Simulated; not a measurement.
# ZnS (F-43m): La_Zn, q = −1, part 2 of 2

One charge state (−1) of a substitutional impurity in ZnS (F-43m), run in a cell of 54 host atoms with 1 Zn taken out and 1 La put in.

Plane-wave PAW DFT, r2SCAN; relaxation and single points of a defect supercell at fixed charge in a uniform background.

So far: The structure; Geometry, r2SCAN.

### 3. Levels and charges at this geometry

Level of this step: plane-wave PAW DFT, r2SCAN; single point of a charged defect supercell on the structure relaxed with r2SCAN; PAW set soft_1.

Defect states can disperse in a cell of this size, so the energy is taken again at a 2×2×2 shifted mesh, on the relaxed structure. This run also reports how far each state near the gap is spread.

The sampling is now a 2×2×2 shifted mesh.

qm1.point/input.yaml reads:

```yaml
crystal:
  checkpoint: "../qm1.relax.run"
  host: checkpoint
total_charge: -1
basis:
  ecutwfc: 500
  xc_grid: 2
hamiltonian:
  xc: r2scan
  pseudopotentials: { kind: paw, paw: { folder: soft_1 } }
kpoints:
  mp_grid: { grid: [2, 2, 2], shift: [0.5, 0.5, 0.5] }
scf:
  occupations: { method: fermi_dirac, width: 0.01 }
  max_iter: 100
output:
  forces: true
  eigenvalues: true
  charged_corrections:
    epsilon: 6.09
    static_epsilon: 9.21
    defect_position: [0.666667, 0.333333, 0.666667]
  eigenstates: { localisation: true }
  populations: true
  band_densities: [{ bands: [v1, v1] }, { bands: [c1, c1] }]
  write_density: true
  write_potential: true
  volumetric_format: npy
  elf: true
checkpoint:
  read: "../qm1.relax.run"
  write: "../qm1.point.run"
  compress: false
  write_wavefunctions: false
  write_every: 100000
```

The run is started by

```sh
$ dft run input.yaml --threads 8 --pin off --max-ram 15073MiB --backend cpu --events-out ev --progress --plain --runs-dir out
```

Numbers of over 12 decimals in the logs are rounded to 6 here.

The program printed:

```text
[...]
crystal.checkpoint: the structure is that of <dir>, a `relax` run, at its step 8: its result, under r2scan at a charge of -1 e; 54 atoms read, 0 with a starting moment; crystal.structure_sha256 for this input is
La: projections on atomic orbitals take those of the free atom [Kr 4d10] 4f0 5s2 5p6 5d1 6s2, of charge +0.00 (hamiltonian.pseudopotentials.projection_atoms); the dataset's partial waves leave at most 1.9e-5 of an orbital's norm unspanned inside its sphere
[...]
Crystal: 54 atoms, lattice volume = 1057.178 Å³
Basis set: ecut = 500 eV, 26813 PW (Γ), exchange–correlation on 180×180×180 points (8 copies of the dense FFT grid, shifted against one another)
Bands: 297, of which v1, the nominal top of the filled ones, is band 243 counted from 1 (242 counted from 0)
Symmetry: 1 space group operations
[...]
k-points: 4 of 8 (time reversal used)
[...]
SCF iter  10: F=-117232.501727 eV  HF=-117232.501727 eV  |F-HF|=1.79e-9  |Δ(HF+E_count)|=   1.30e-7  Δρ=1.01e-6  dr2=1.37e-8  dr2_τ=2.65e-10  ethr=2.06e-11  ⟨swp⟩=7.8  Hψ=8757  notcnv=0
SCF 1 converged in 10 iterations: F = -117232.501727 eV  dr2 = 1.37e-8
[...]
SCF converged after 10 iterations
Free energy (F): -117232.501727 eV
[...]
Internal energy: -117232.501626 eV  (E = F + TS)
E sigma→0 (E₀):  -117232.501676 eV
Entropy (-TS):   -0.000102 eV (-0.002 meV/atom)
Fermi energy:    9.535139 eV
[...]
--- Forces (eV/Å), atoms counted from 1 ---
  atom   1  Zn     0.02229671     0.02623769     0.02255700
  atom   2  S     -0.05271172     0.06305747    -0.04895290
  [... 19 atoms left out ...]
  atom  22  S     -0.25899891    -0.25849041    -0.25783894
  [... 1 atom left out ...]
  atom  24  S      0.14802227     0.14896980    -0.12210652
  [... 3 atoms left out ...]
  atom  28  S      0.14842014    -0.12901563     0.14786573
  atom  29  Zn    -0.04936324     0.11971862     0.12190724
  [... 5 atoms left out ...]
  atom  35  Zn    -0.04475699     0.14707327     0.02241235
  [... 4 atoms left out ...]
  atom  40  S     -0.13003183     0.14744396     0.14710452
  atom  41  Zn     0.12090273    -0.05157035     0.12279228
  [... 3 atoms left out ...]
  atom  45  Zn     0.12194280     0.12034805    -0.04941828
  [... 1 atom left out ...]
  atom  47  La    -0.00312538    -0.00161411    -0.00975535
  [... 3 atoms left out ...]
  atom  51  Zn     0.02387221     0.14698242    -0.04272587
  [... 3 atoms left out ...]
  max |Σ_I F_I| component: 2.07e-3 eV/Å
--- Charged-cell corrections in eV (Makov–Payne, q = -1.000 e, ε = 6.090 of the electrons, 9.210 with the ions) ---
[...]
E_corr1          = +0.335193  (monopole, q²α_M/2εL)
  F Makov-Payne    = n/a  (the rows are of the electrons' constant alone; dft place-levels tells what screens the charge)
[...]
--- Band table (eV) ---
[...]
[... further k-points left out ...]
--- Löwdin populations: 54 sites ---
  site symbol       q [e]
     0     Zn     10.6922
     1      S      7.1325
  [... 19 atoms left out ...]
    21      S      6.9292
  [... 1 atom left out ...]
    23      S      6.8967
  [... 3 atoms left out ...]
    27      S      6.8975
    28     Zn     10.6768
  [... 5 atoms left out ...]
    34     Zn     10.6780
  [... 4 atoms left out ...]
    39      S      6.8973
    40     Zn     10.6768
  [... 3 atoms left out ...]
    44     Zn     10.6768
  [... 1 atom left out ...]
    46     La     10.8387
  [... 3 atoms left out ...]
    50     Zn     10.6780
  [... 3 atoms left out ...]
  spilling = 0.011676 (of n_electrons = 486.000000)
--- Band densities, each state counted as filled ---
  window                                       electrons  max residual (eV)  cut levels
  bands: [v1, v1]                               2.000000             2.1e-9           0
  bands: [c1, c1]                               2.000000             1.5e-5           0
```

It took 1.9 min on 8 threads of Arm Neoverse V2, shared host; peak memory 7.3 GiB.

The column dr2 measures how far the density is from self-consistency, as an energy; F and HF (Harris–Foulkes) agree once it is small.

Under r2SCAN at a 2×2×2 shifted mesh the largest force component on this structure is 0.26 eV/Å, so it isn't at rest in these settings.

States next to the filling edge at the first k-point, on the run's own zero (eigenstates.tsv). The participation number counts the atoms that a state is spread over, of 54; bands count from 0.

```
spin  band  energy (eV)  occupation  participation  largest share on  share
both   237        5.300        2.00           41.6               S22   0.05
both   238        5.453        2.00           25.7               S28   0.10
both   239        5.456        2.00           25.3               S24   0.13
both   240        5.776        2.00           41.0               S16   0.04
both   241        5.776        2.00           41.0               S32   0.04
both   242        8.938        2.00           48.6              La47   0.05
both   243        9.611        0.00           26.0              La47   0.14
both   244        9.702        0.00            6.8              La47   0.36
both   245        9.704        0.00            6.9              La47   0.36
both   246        9.718        0.00           29.0              La47   0.14
both   247        9.821        0.00           27.4              La47   0.14
```

Under r2SCAN at the first k-point of a 2×2×2 shifted mesh, the highest filled state is spread over 49 of 54 atoms, and the lowest empty one, 0.67 eV above it, is spread over 26 of 54 atoms.

Valence electrons by atom (Löwdin), nearest atoms first, with the excess over far atoms of the same element, which can also hold differences between inequivalent host sites (the log counts sites from 0):

```
atom  distance from the centre (Å)  electrons  excess
La47                          0.44     10.839       -
 S22                          2.33      6.929  -0.207
 S28                          2.78      6.897  -0.238
 S40                          2.79      6.897  -0.238
 S24                          2.80      6.897  -0.239
Zn29                          3.77     10.677  -0.014
Zn45                          3.77     10.677  -0.014
Zn41                          3.78     10.677  -0.014
```

Smooth density of the highest filled band in the ac plane at fractional y = 0.333, through the centre, with atoms of Zn and La within 0.45 Å of it.

Ten steps, logarithmic in the rise over the least value, from '0' (0.01 × 1e-2 Å⁻³) to '9' (9.11 × 1e-2 Å⁻³), each cell a mean:
```
42211221024423223322333221221123
22210232112333321222344331233212
12210233213444431111244442134421
11110022112344443223334554212332
11110000002344554335655555432111
22111000011334455555886666554322
22211000012233445566798765555432
53111100025522233455699976444434
44110010013421112233467887532333
22110011101122222222346655431122
22211011110122233332235554211122
32211100000112233332134555421123
22211110000112223321123455443222
22211111111111222222123444444432
22111111111121111222222334444432
52110001114311111111354223333325
53110000002311100101233111122223
11110000000111000111000100011101
11110001100111100111100000123321
11111000000011111000100000012322
11111100000011111100011110000011
11111111111111112211111111111111
22211111122122222222231221112222
53211111136422223222464221111224
```
Columns run along a (11.4 Å), rows up along c (11.4 Å). Atoms in or near the plane, at fractional coordinates: Zn at (0.00, 0.00), Zn at (0.00, 0.32), Zn at (0.01, 0.67), Zn at (0.32, 0.00), Zn at (0.33, 0.33), Zn at (0.34, 0.67), Zn at (0.67, 0.01), Zn at (0.67, 0.34), La at (0.68, 0.68).

Smooth density of the lowest empty band in the ac plane at fractional y = 0.333, through the centre, with atoms of Zn and La within 0.45 Å of it.

Values in units of 1e-2 Å⁻³, 13 rows by 16 columns, each cell a mean:
```
0.3 0.2 0.1 0.1 0.1 0.3 0.3 0.2 0.1 0.2 0.4 0.5 0.3 0.1 0.2 0.2
0.3 0.3 0.1 0.2 0.2 0.1 0.4 0.3 0.1 0.2 0.5 0.8 0.4 0.3 0.5 0.1
0.2 0.2 0.2 0.1 0.1 0.1 0.3 0.5 0.5 0.5 1.9 1.4 1.0 0.4 0.2 0.2
0.5 0.4 0.2 0.2 0.1 0.2 0.2 0.3 0.7 1.4 7.4 6.3 1.9 0.9 0.7 0.4
0.8 0.3 0.2 0.1 0.1 0.5 0.2 0.1 0.3 0.6 3.1 7.4 3.2 0.7 0.4 0.3
0.2 0.2 0.1 0.3 0.2 0.1 0.2 0.1 0.1 0.3 0.5 1.2 0.7 0.2 0.1 0.1
0.1 0.1 0.1 0.1 0.1 0.1 0.1 0.2 0.1 0.1 0.2 0.4 0.6 0.3 0.1 0.1
0.1 0.1 0.1 0.1 0.1 0.2 0.2 0.1 0.2 0.2 0.1 0.2 0.3 0.3 0.4 0.2
0.5 0.1 0.0 0.1 0.1 0.4 0.2 0.1 0.1 0.1 0.5 0.2 0.1 0.1 0.2 0.3
0.2 0.1 0.1 0.1 0.1 0.1 0.1 0.1 0.2 0.2 0.1 0.1 0.1 0.1 0.2 0.1
0.1 0.2 0.1 0.1 0.1 0.1 0.1 0.1 0.1 0.2 0.1 0.2 0.1 0.1 0.1 0.1
0.1 0.1 0.1 0.1 0.1 0.1 0.1 0.1 0.1 0.2 0.2 0.3 0.3 0.2 0.2 0.1
0.3 0.2 0.1 0.1 0.2 0.4 0.1 0.1 0.2 0.3 0.7 0.5 0.3 0.2 0.3 0.3
```
Columns run along a (11.4 Å), rows up along c (11.4 Å). Atoms in or near the plane, at fractional coordinates: Zn at (0.00, 0.00), Zn at (0.00, 0.32), Zn at (0.01, 0.67), Zn at (0.32, 0.00), Zn at (0.33, 0.33), Zn at (0.34, 0.67), Zn at (0.67, 0.01), Zn at (0.67, 0.34), La at (0.68, 0.68).

Electrostatic potential energy in the ac plane at fractional y = 0.333, through the centre, with atoms of Zn and La within 0.45 Å of it. With pseudopotentials it is smooth inside the atoms' cores, unlike the true potential.

Ten even steps from '_' (-57 eV) to '@' (10 eV), each cell a mean:
```
__..++%%@@@@@@@@%%==..__--##@@@@%%@@@@%%++::..--##@@@@@@@@%%**::
++==**%%@@%%##%%%%%%**++**%%@@@@%%%%%%@@@@##**##%%@@@@%%%%%%%%##
@@@@@@@@@@%%##**##@@@@@@@@@@@@@@@@@@@@@@@@@@@@@@@@@@@@%%**##%%@@
@@@@@@@@@@@@@@%%%%@@@@@@@@@@@@@@@@@@@@@@@@@@@@@@@@@@@@@@%%%%%%@@
@@@@@@@@@@@@@@@@@@@@@@@@@@@@@@@@@@@@%%%%##%%%%@@@@@@@@@@@@@@@@@@
%%@@@@@@@@@@@@@@%%##%%@@@@@@@@@@@@@@%%++====++##%%@@@@@@@@@@%%##
--**%%@@@@@@@@@@**--::==##@@@@@@@@@@%%++--++====**%%@@@@@@%%++::
__..++%%@@@@@@@@**::____--##@@@@@@@@%%**==++**====##@@@@@@%%++__
____::##@@@@@@@@%%++..__..++%%@@@@@@@@%%**====----**%%@@@@@@%%==
**==++##@@%%%%##%%%%##++++##@@@@%%##%%@@@@%%**++**##%%@@@@@@@@%%
@@@@@@@@@@@@%%**##%%@@@@@@@@@@@@%%##**%%@@@@@@%%%%%%@@@@@@%%%%@@
@@@@@@@@@@@@@@%%%%%%@@@@@@@@@@@@@@%%%%%%@@@@@@@@@@@@@@@@@@%%%%@@
@@@@@@@@@@@@@@@@@@@@@@@@@@@@@@@@@@@@@@@@@@@@@@@@@@@@@@@@@@@@@@@@
@@@@@@@@@@@@@@@@%%##%%@@@@@@@@@@@@@@@@%%##%%@@@@@@@@@@@@@@@@%%%%
++%%@@@@@@@@@@%%**--::++%%@@@@@@@@@@%%++::::++%%@@@@@@@@@@##++--
__::##@@@@@@@@@@**..____--%%@@@@@@@@%%++______==%%@@@@@@@@##--__
____==%%@@@@@@@@%%++..__::**@@@@@@@@@@%%==..__::##@@@@@@@@%%**..
==--++%%@@%%##%%%%%%##++++##@@@@%%####%%%%**++++##@@@@%%%%%%%%##
@@%%%%@@@@%%##**##@@@@@@@@@@@@@@%%##**%%@@@@@@@@@@@@@@%%**##%%@@
@@@@@@@@@@@@@@%%%%%%@@@@@@@@@@@@@@@@%%%%@@@@@@@@@@@@@@@@%%%%%%@@
@@@@@@@@@@@@@@@@@@@@@@@@@@@@@@@@@@@@@@@@@@@@@@@@@@@@@@@@@@@@@@@@
@@@@@@@@@@@@@@@@####%%@@@@@@@@@@@@@@%%##**##@@@@@@@@@@@@@@%%%%%%
==##@@@@@@@@@@%%==::::++%%@@@@@@@@@@%%==....==%%@@@@@@@@@@**--::
__--##@@@@@@@@%%==______++%%@@@@@@@@%%++______==%%@@@@@@@@##::__
```
Columns run along a (11.4 Å; values clipped at the 3rd and 97th percentile), rows up along c (11.4 Å). Atoms in or near the plane, at fractional coordinates: Zn at (0.00, 0.00), Zn at (0.00, 0.32), Zn at (0.01, 0.67), Zn at (0.32, 0.00), Zn at (0.33, 0.33), Zn at (0.34, 0.67), Zn at (0.67, 0.01), Zn at (0.67, 0.34), La at (0.68, 0.68).

From the caveats of place-levels on the r2SCAN run of this state at a 2×2×2 shifted mesh, each cut to its opening words:

- charge −1: how wide its charge is, is not read beside other atoms or cores, and a band state would take no correction
- charge −1: a band-filling correction moves a carrier to the host's band edge, which changes its energy by -1.317 eV
- charge −1: its alignment with the host at atomic sites is doubtful: the mean over the far sites moves by +0.0713 eV from their farther parts to their nearer, more than [...]
- charge −1: the host's ions (past the first shell or, of a walk that freed a part, those that it held) aren't shown at rest: they stand up to 0.144 Å off their sites, 2.81 [...]

### 4. What came out

| Property | Result |
| --- | --- |
| charge | −1 |
| total moment | none, the run has no spin polarisation |
| energy gained in the first finished relaxation of this state as set up | 3.89 eV, from the randomly displaced start |
| largest displacement from the ideal sites | 0.46 Å |
| neighbours of La47 | S 2.68, S 2.68, S 2.68, S 2.77, Zn 3.60, Zn 3.60, Zn 3.60 Å |
| move of La47 off its site | 0.44 Å |
| highest filled state at the first k-point | spread over 49 of 54 atoms |
| lowest empty state at the first k-point | 0.67 eV above it, spread over 26 of 54 atoms |

What this shows: At charge −1 the cell relaxes by 3.89 eV from its start (a figure that depends in part on that start) in its first finished relaxation; after the last one (r2SCAN) atoms stand up to 0.46 Å from the ideal sites; at the first k-point the highest filled state is spread over 49 of 54 atoms and the lowest empty one lies 0.67 eV above it. place-levels (r2SCAN) holds charge −1 at 0 μB (lowest) and 2 μB (0.02 eV over the lowest), and puts (0/−1) at 2.70 eV (with band filling) above the valence top, with a gap of 2.70 eV. The energy fell by 3.889 eV from the randomly displaced start; against the sites as typed, S24 ends farthest off, by 0.46 Å, once the mean shift is taken out. Against a neutral run at the same places, place-levels reads the difference in charge as wide (2.73 Å where it is widest against the cell, wide from 1.62 Å); the carrier so read can be that of either run. Under r2SCAN at a 2×2×2 shifted mesh, the place-levels run that reads this state adds a band-filling term of -1.32 eV, which it does where it finds carriers beyond a band edge of the host. Keep in mind: r2SCAN makes the gap too small and tends to spread out bound carriers; spin–orbit coupling, which can matter with heavy atoms, is left out; force components of up to 0.26 eV/Å remain in a run at the final settings.

[Logs are printed without paths, hosts, clocks, repeated set-up lines and the standing remarks that a program may print on its own settings, such as how far it seeks lower states.]

[Hosts, paths, dates, database ids (printed as entryN), source tags and the programs' standing remarks are cut or masked in the printed files.]

[A defect's name tells the site on which it was built; relaxed atoms can leave that site.]

[For some hosts the program warned that the k-mesh of the response run may be too coarse for force constants and the static dielectric constant; such warnings are not shown here.]
